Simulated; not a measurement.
# Charge trapping in a frame of free surface of aqueous Cs+ and F-, 4.8 mol of salt per kg of water from 300 K (111 atoms): runs compared

Does an extra electron or hole in a frame of free surface of aqueous Cs+ and F-, 4.8 mol of salt per kg of water from 300 K (111 atoms) stay spread out, or do the atoms trap it?

Computed with an electronic-structure code: Kohn-Sham DFT, revPBE+D3(BJ), PAW (set soft_2), plane waves.

In doubt: warnings of the run leave room for a lower electronic state (in some of the runs), so energies may not be the lowest and differences between runs may mislead.

### Step 1. The cell as built

The cell holds 111 atoms: 35 O, 70 H, 3 Cs and 3 F. Its edges and angles: a = 9.945 Å, b = 9.945 Å, c = 21.677 Å, α = 90.0°, β = 90.0°, γ = 90.0°. 35 H2O, 3 Cs+, 3 F- placed at random, at 1.56 g/cm³, as a film with 10 Å of vacuum; overlaps pushed apart, then 10 ps at 340 K with Joung-Cheatham ions (J. Phys. Chem. B 112, 9020 (2008)); SPC/E water (Berendsen, Grigera and Straatsma, J. Phys. Chem. 91, 6269 (1987)). Snapshot after 20 ps at 300 K and fixed volume. Vacuum lies along c.

Limits known from the start: The network of contacts between molecules at the start is that of the classical potential that made the cell, and needn't be the one that DFT or experiment would give. The Brillouin zone is sampled at Γ only, in a cell whose shortest periodic width is 10 Å. The levels lack spin–orbit coupling, which is large for the heavy elements here. The liquid is relaxed first, so the results are those of a frozen frame at zero temperature.

### Step 2. The reference run

The reference is a single point at the end of the relaxation.

The charged cells start from the geometry of this run, on a uniform background, with spin and a narrow Fermi–Dirac smearing.

Its input, with most atom lines left out:

```yaml
crystal:
  lattice:
    - [9.94462, 0.0, 0.0]
    - [0.0, 9.94462, 0.0]
    - [0.0, 0.0, 21.67658]
  atoms:
    - { symbol: O, position: [0.1095, 0.00948, 0.33644] }
    - { symbol: H, position: [0.17902, 0.07421, 0.32127] }
    - { symbol: H, position: [0.02376, 0.04245, 0.31813] }
    - { symbol: O, position: [0.65939, 0.42811, 0.53258] }
    - { symbol: H, position: [0.61174, 0.50472, 0.55163] }
    - { symbol: H, position: [0.74492, 0.46576, 0.51721] }
    - { symbol: O, position: [0.995, 0.69281, 0.21792] }
    [... atom lines 8 to 111 left out ...]
kpoints:
  mp_grid: { grid: [1, 1, 1] }
hamiltonian:
  xc: revpbe
  dispersion: d3bj
scf:
  occupations: { method: gaussian, width: 0.05 }
output:
  forces: true
  populations: true
  dos:
    method: { smearing: { sigma: 0.1 } }
    de: 0.1
    projected: { site_lists: { Cs: [Cs], F: [F], H: [H], O: [O] } }
  eigenvalues: true
  write_density: true
  write_potential: true
  volumetric_format: npy
```

- free energy per atom: -365.0476 eV/atom
- r.m.s. force component: 0.006 eV/Å

Filled and empty levels are parted by 4.99 eV (at Γ alone); a semilocal functional tends to put such gaps too low.

### Step 3. The runs

Each row is one run, on 4 threads of Arm Neoverse V1, shared host. The free energy is the program's total, comparable only between runs with the same functional, potentials and atoms; between charge states it hangs on the program's zero of potential.

```
                                              run  atoms    outcome  ionic steps, all passes  free energy (eV)     time  host memory (GiB)
                        Single point at the start    111  converged                        -        -40513.872     13 s                2.0
                                       Relaxation    111  converged                       44        -40520.280  8.4 min                2.1
             Single point at the relaxed geometry    111  converged                        -        -40520.280     26 s                2.1
                    An extra electron, atoms held    111  converged                        -        -40519.145  3.4 min                3.4
                 An extra electron, atoms relaxed    111  converged                        4        -40519.167  4.6 min                3.3
An extra electron, levels at the relaxed geometry    111  converged                        -        -40519.167    3 min                3.4
          Neutral at the geometry of the electron    111  converged                        -        -40520.247     25 s                2.1
                        An extra hole, atoms held    111  converged                        -        -40515.882  8.2 min                3.7
                     An extra hole, atoms relaxed    111  converged                       21        -40516.175   34 min                3.8
    An extra hole, levels at the relaxed geometry    111  converged                        -        -40516.175     74 s                3.4
              Neutral at the geometry of the hole    111  converged                        -        -40517.902     28 s                2.1
```

In some runs the program notes that the exchange-correlation potential is rough where the density is thin and starting moments were not kept. Further notices: minimisation begun.

A closer look about O103, which holds the most spin of the extra hole after relaxation: 8 atoms, nearest first, numbered in the order of the input, with positions taken from that point.

```
atom      x      y      z  distance (Å)  Löwdin charge (e)  moment (μB)
O103   0.00   0.00   0.00          0.00              -0.44         0.22
H105  -0.27  -0.94  -0.23          1.01               0.39         0.00
H104  -0.92   0.58   0.19          1.10               0.40         0.00
 O52   0.47   0.52  -2.10          2.21              -0.51         0.16
 H53   1.40   0.69  -1.71          2.32               0.39         0.00
F109  -1.93   1.27   0.60          2.39              -0.59         0.01
 H54   0.51  -0.46  -2.42          2.52               0.38         0.00
F110  -0.59  -2.51  -0.50          2.63              -0.58         0.00
```

### Step 4. Energies and spread of the extra charge

Energies are differences within one cell and functional; the shift is the gain plus the neutral cell's energy at the new geometry, that is how much cheaper the vertical process becomes there. The spread is the participation number of the site moments (1/Σw², over the spin inside atomic spheres), with the atom that holds the largest share and the spin that the spheres hold in all.

```
 carrier  charged less neutral, atoms held (eV)  gain on relaxing (eV)  neutral cell at that geometry, less the reference (eV)  shift of the vertical energy (eV)        spread, atoms held          spread, relaxed
electron                                  1.135                  0.022                                                   0.033                              0.055                         -                        -
    hole                                  4.399                  0.293                                                   2.378                              2.672  19; O103 10 % of 0.33 μB  2; O103 54 % of 0.42 μB
```

### Step 5. What came out

The extra electron gains 0.022 eV as the atoms relax: so small a gain shows no trapping at this level. The cell with the electron keeps a moment of only 0.24 μB where one unpaired electron should give 1 μB: the carrier is shared between both spins, which can hide trapping. The extra hole gains 0.29 eV as the atoms relax, and its spin goes from about 19 to 2 atoms: the atoms trap it, with the largest share on O103. The O103–H53 distance goes from 3.21 to 2.32 Å. Adding the two vertical energies gives 5.53 eV, against a gap of 4.99 eV in the neutral cell. The zero of the potential cancels in this sum; the excess isn't taken apart here: charging of a small cell, filling of bands on a coarse mesh and the attraction to the background can all enter.

Caveats: Single energies of charged cells hang on the program's zero of potential. In the spin-polarised runs the search for a state of lower energy was switched off. No distortion was seeded, so a trapped state behind a barrier can't be found. Local and semilocal functionals favour spread-out charges, so trapping can be missed. Charged cells carry a uniform background, with no correction for images.

The DFT runs together took 65 min of wall time.

[Logs are printed without paths, hosts, clocks, repeated set-up lines and the standing remarks that a program may print on its own settings, such as how far it seeks lower states.]

[Hosts, paths, dates, database ids (printed as entryN), source tags and the programs' standing remarks are cut or masked in the printed files.]
